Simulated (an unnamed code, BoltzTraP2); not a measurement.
# SrGaGeH: band edges, effective masses and transport, part 3 of 3

How do electrons and holes move in SrGaGeH? Find the band edges, their curvature and the transport coefficients against doping.

unnamed code; DFT LDA, scalar-relativistic, plane waves, PAW.

So far, gap on the ground-state mesh (eV): step 2 (a first look on a coarse mesh) 0.169; step 3 (relaxing the structure, k-mesh 9×9×8, smearing width 0.01 eV) 0.348; step 4 (relaxation, k-mesh 12×12×8, smearing width 0.02 eV) 0.340; step 5 (tighter thresholds) 0.343; step 7 (effective masses) 0.343. Also hole density-of-states mass at 300 K (m_e): step 8 (transport from the interpolated bands) 0.207.

## 9. BoltzTraP2

A public code on the same bands checks the own sums.

This step: DFT LDA, scalar-relativistic, plane waves, PAW; rigid bands, constant relaxation time (BoltzTraP2 26.3.1).

On the command line:

```bash
$ btp2 -vv -n 2 interpolate -m 10 -e -0.1 -E 0.1 boltztrap.boltztrap
$ btp2 -vv -n 2 integrate interpolation.bt2 200:900:200
```

Numbers of over 12 decimals in the logs are rounded to 6 here.

The log of the run:

```text
[... loader messages cut ...]
INFO    │ successfully loaded a VASP calculation
INFO    │ Fermi energy: 0.350779
INFO    │ Number of independent second-order linear response tensors: 2
INFO    │ Nvalence (before BANDANA) = 38.0
INFO    │ BANDANA output
INFO    │ 16 0.174618 0.335018 True
INFO    │ 17 0.204006 0.335018 True
INFO    │ 18 0.273592 0.344489 True
INFO    │ 19 0.357081 0.453957 True
INFO    │ 20 0.398291 0.490970 True
INFO    │ 21 0.402797 0.513394 True
INFO    │ 22 0.441294 0.542722 True
INFO    │ 23 0.444141 0.563158 True
INFO    │ Nvalence (after BANDANA chops off low and high lying bands) = 6.0
INFO    │ there are 394 irreducible k points in the input
INFO    │ 3940 irreducible k points have been requested
INFO    │ 12 unique rotations
INFO    │ 47280 total k points in the sphere
INFO    │ 4157 irreducible k points have been generated
INFO    │ the interpolation took 0.769 s
INFO    │ about to save the results to <dir>
INFO    │ saving the results took 0.149 s
INFO    │ successfully loaded a BT2 calculation
INFO    │ Fermi energy: 0.350779
INFO    │ sucessfully loaded interpolation.bt2
INFO    │ rebuilding the bands took 0.588 s
INFO    │ computing the DOS took 0.328 s
INFO    │ smoothing the DOS took 0.000773 s
INFO    │ Temperatures: [200. 400. 600. 800.]
INFO    │ Fermi level from DFT: 0.350779
INFO    │ Refined Fermi level: 0.350535
INFO    │ Intrinsic chemical potential for each T: [0.35053549 0.35053549 0.3485286  0.34813664]
INFO    │ Chemical potentials: [0.1971972  0.19751369 0.19783017 ... 0.53932041 0.5396369  0.53995339]
INFO    │ computing the FD moments took 0.466 s
INFO    │ trace output file: interpolation.trace
INFO    │ conductivity/seebeck output file: interpolation.condtens
INFO    │ Hall coefficient output file: interpolation.halltens
INFO    │ JSON output file: interpolation.btj
```

Wall time 5.9 s (2 threads of Arm Neoverse V2, shared host); peak memory 0.61 GiB; 6.5 s of CPU time.

Resolved: 1.6 or more steps of the interpolation mesh to the thermal or Fermi wavevector, and some 400 points in the thermal shell; interpolated between the rows of .condtens and .halltens to the stated doping; y agrees with x. Transport, by row, the first 40 of 48 rows:

```tsv
T (K)	doping (cm^-3, + holes)	mu - E_VBM (eV)	S x (uV/K)	S z (uV/K)	sigma/tau x (1/(Ω m s))	sigma/tau z (1/(Ω m s))	kappa_e/tau x (W/(m K s))	kappa_e/tau z (W/(m K s))	R_H xyz, B along z (cm³/C)	resolved by the mesh
200	-1.00e21	0.6329	-23.8	-29.3	1.22e20	3.05e19	5.97e14	1.46e14	-0.00372	no
200	-3.00e20	0.4609	-57.6	-54.5	4.42e19	8.18e18	1.75e14	3.78e13	-0.0112	no
200	-1.00e20	0.3894	-93.2	-116.7	1.48e19	2.62e18	5.88e13	1.02e13	-0.0357	no
200	-3.00e19	0.3516	-206	-207	4.61e18	7.61e17	1.22e13	2.90e12	-0.114	no
200	-1.00e19	0.3276	-310.9	-294.8	1.42e18	2.53e17	3.53e12	9.54e11	-0.381	no
200	-1.00e18	0.2856	-514.8	-489.7	1.35e17	2.54e16	3.30e11	9.45e10	-4.11	no
200	1.00e18	-0.0028	230.3	197.1	1.11e17	1.72e17	4.67e11	8.07e11	6.18	no
200	1.00e19	-0.0709	115.4	91.9	8.52e17	1.32e18	4.94e12	3.59e12	0.635	no
200	3.00e19	-0.1192	100.3	51.3	2.43e18	2.02e18	1.23e13	1.20e13	0.208	no
200	1.00e20	-0.198	47.7	25	8.45e18	4.20e18	4.17e13	2.12e13	0.0553	no
200	3.00e20	-0.3194	49.3	30.9	2.46e19	9.08e18	1.22e14	4.64e13	0.0212	no
200	1.00e21	-0.5221	23.6	35.3	6.87e19	2.93e19	3.43e14	1.35e14	0.00923	no
400	-1.00e21	0.6271	-43.4	-66.6	1.21e20	3.08e19	1.14e15	3.31e14	-0.00388	no
400	-3.00e20	0.4551	-94	-103.7	4.15e19	8.24e18	3.30e14	7.34e13	-0.0121	no
400	-1.00e20	0.3751	-170	-181	1.42e19	2.67e18	1.05e14	2.07e13	-0.0367	no
400	-3.00e19	0.3195	-269.3	-279.9	4.33e18	7.90e17	2.87e13	5.79e12	-0.121	no
400	-1.00e19	0.2777	-364	-372.3	1.44e18	2.63e17	9.26e12	1.99e12	-0.365	no
400	-1.00e18	0.197	-549.3	-493	1.47e17	2.83e16	1.85e12	1.21e12	-3.51	no
400	1.00e18	0.049	362.2	326.3	9.44e16	1.13e17	2.45e12	1.06e12	5.86	no
400	1.00e19	-0.0434	230	164.4	8.52e17	8.88e17	9.57e12	6.54e12	0.623	no
400	3.00e19	-0.1013	172.7	104.8	2.50e18	1.96e18	2.46e13	1.69e13	0.201	no
400	1.00e20	-0.1889	107.9	68.9	8.44e18	4.15e18	7.92e13	4.12e13	0.0569	no
400	3.00e20	-0.312	72.5	65.1	2.49e19	9.25e18	2.31e14	9.56e13	0.0268	yes
400	1.00e21	-0.5175	43.9	45.4	6.95e19	2.89e19	6.89e14	2.83e14	0.0105	yes
600	-1.00e21	0.6184	-64.4	-101.4	1.18e20	3.22e19	1.60e15	5.25e14	-0.00398	yes
600	-3.00e20	0.4439	-128.4	-149.4	4.02e19	8.45e18	4.64e14	1.22e14	-0.0124	no
600	-1.00e20	0.3512	-212.4	-229.7	1.38e19	2.74e18	1.46e14	3.59e13	-0.0369	yes
600	-3.00e19	0.2767	-311.7	-324.5	4.20e18	8.19e17	4.51e13	1.25e13	-0.122	yes
600	-1.00e19	0.2172	-394.9	-376.7	1.44e18	2.88e17	2.38e13	1.08e13	-0.351	yes
600	-1.00e18	0.1297	-312.8	-2.3	3.49e17	1.21e17	4.36e13	1.87e13	-0.793	no
600	1.00e18	0.0901	-20.2	216.3	2.90e17	1.68e17	5.10e13	1.42e13	0.265	no
600	1.00e19	-0.0033	279.8	224.7	8.80e17	6.86e17	2.74e13	1.08e13	0.574	yes
600	3.00e19	-0.0734	226.9	161	2.52e18	1.68e18	4.03e13	2.30e13	0.206	no
600	1.00e20	-0.172	153.2	112.6	8.35e18	4.00e18	1.16e14	6.19e13	0.064	yes
600	3.00e20	-0.3005	98.9	94.1	2.44e19	9.36e18	3.29e14	1.47e14	0.0284	yes
600	1.00e21	-0.5095	59.9	67.3	6.94e19	2.88e19	9.99e14	4.39e14	0.011	yes
800	-1.00e21	0.6066	-85	-131.4	1.15e20	3.37e19	1.98e15	7.06e14	-0.00405	yes
800	-3.00e20	0.4264	-157.7	-191.7	3.89e19	8.82e18	5.86e14	1.84e14	-0.0127	no
800	-1.00e20	0.3196	-243	-269.9	1.34e19	2.87e18	1.99e14	6.34e13	-0.0373	yes
800	-3.00e19	0.2275	-328.5	-326.1	4.24e18	9.16e17	1.03e14	4.45e13	-0.115	yes
```

Where its mesh resolves the carriers it lies within 3 µV/K of the own sums, in the mean over directions.

## 10. Results

| Quantity | Value |
| --- | --- |
| gap | 0.343 eV, indirect |
| valence-band maximum | A |
| conduction-band minimum | M |
| electron masses (mₑ) | 0.123, 0.33, 9.09 |
| electron valleys | 3 |
| hole masses (mₑ) | 0.124, 0.246, 0.249 |
| Seebeck coefficient at 300 K, n-type 1e19 cm⁻³ (x, y, z) | -334, -334, -340 µV/K |
| Seebeck coefficient at 300 K, p-type 1e19 cm⁻³ (x, y, z) | 180, 180, 123 µV/K |

What this shows: SrGaGeH has an indirect gap of 0.34 eV at this level, from A to M, with conductivity masses of 0.27 mₑ (from the curvature) for electrons and 0.19 mₑ for holes. The conduction valley is strongly anisotropic: its heaviest mass is 74 times its lightest. A second conduction valley lies only 0.123 eV higher and fills at high doping or temperature. At low doping and high temperature, carriers excited across this gap cut the Seebeck coefficient and raise the Lorenz number. BoltzTraP2 and the finer own interpolation differ by 0 µV/K in the median over 8 shared points, 2 at most. The order of the valleys is fragile: by their volume potentials in LDA the A valley drops below the M valley at a volume change of about +2.1 %, while the starting entry lies at +9.9 %, beyond that point. Semilocal functionals usually give gaps that are too small, and light masses that are too light along with them. Spin–orbit coupling is left out, which can shift and split bands of the heavier elements.

[Launcher and loader lines and one remark on files are left out of these logs.]

[Logs are printed without paths, hosts, clocks, repeated set-up lines and the standing remarks that a program may print on its own settings, such as how far it seeks lower states.]

[Hosts, paths, dates, database ids (printed as entryN), source tags and the programs' standing remarks are cut or masked in the printed files.]
